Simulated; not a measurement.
**Ba2N (R-3m): lattice stability ahead of a resistivity run**

It takes space group R-3m (No. 166, trigonal). Conventional cell: a = 3.926 Å, b = 3.926 Å, c = 22.472 Å, α = 90.00°, β = 90.00°, γ = 120.00°. Nearest to Ba lie 3 N at 2.71 Å. Nearest to N lie 6 Ba at 2.71 Å. Farther neighbours and most contacts between anions are not listed.

```xyz
3
Lattice="1.9630 1.1333 7.4907 -1.9630 1.1333 7.4907 0.0000 -2.2667 7.4907" Properties=species:S:1:pos:R:3 pbc="T T T"
Ba    0.0000    0.0000    6.0122
Ba    0.0000    0.0000   16.4599
N     0.0000    0.0000    0.0000
```

```
method                                                                          : DFT PBEsol, scalar-relativistic, plane waves, PAW; PAW set soft_1
program                                                                         : unnamed code
settings of one run                                                             : cutoff 420 eV, 6×6×6 k-mesh, Methfessel-Paxton occupations, smearing width 0.2 eV, 2×2×2 q-mesh, PAW set soft 1
cost                                                                            : 10 runs, 55 min in all on 4 threads of Arm Neoverse V1, shared host (the runs of this entry)
notes                                                                           : This run has no spin polarisation although its electron count is odd. The program’s warnings: eigensolver not converged and vibrations at or below zero.
phonon run of the rows without a label of their own                             : PBEsol, q 2×2×2, k 6×6×6
softest mode on the q mesh                                                      : 5.5 cm⁻¹ at q = (0.5, 0.5, 0.5)
highest frequency, solved or plainly interpolated                               : 336 cm⁻¹
mean coupling λ at the supercell's wavevectors, PBEsol, k 8×8×8, width 0.298 eV : 0.474; 0.471 on the denser mesh 12×12×12
```

No coupling constant or resistivity was obtained: the scattering run stopped at an imaginary mode. Couplings at a small supercell's wavevectors rest on few pairs of levels; they show trends and are no converged coupling constant.

[Logs are printed without paths, hosts, clocks, repeated set-up lines and the standing remarks that a program may print on its own settings, such as how far it seeks lower states.]

[Hosts, paths, dates, database ids (printed as entryN), source tags and the programs' standing remarks are cut or masked in the printed files.]
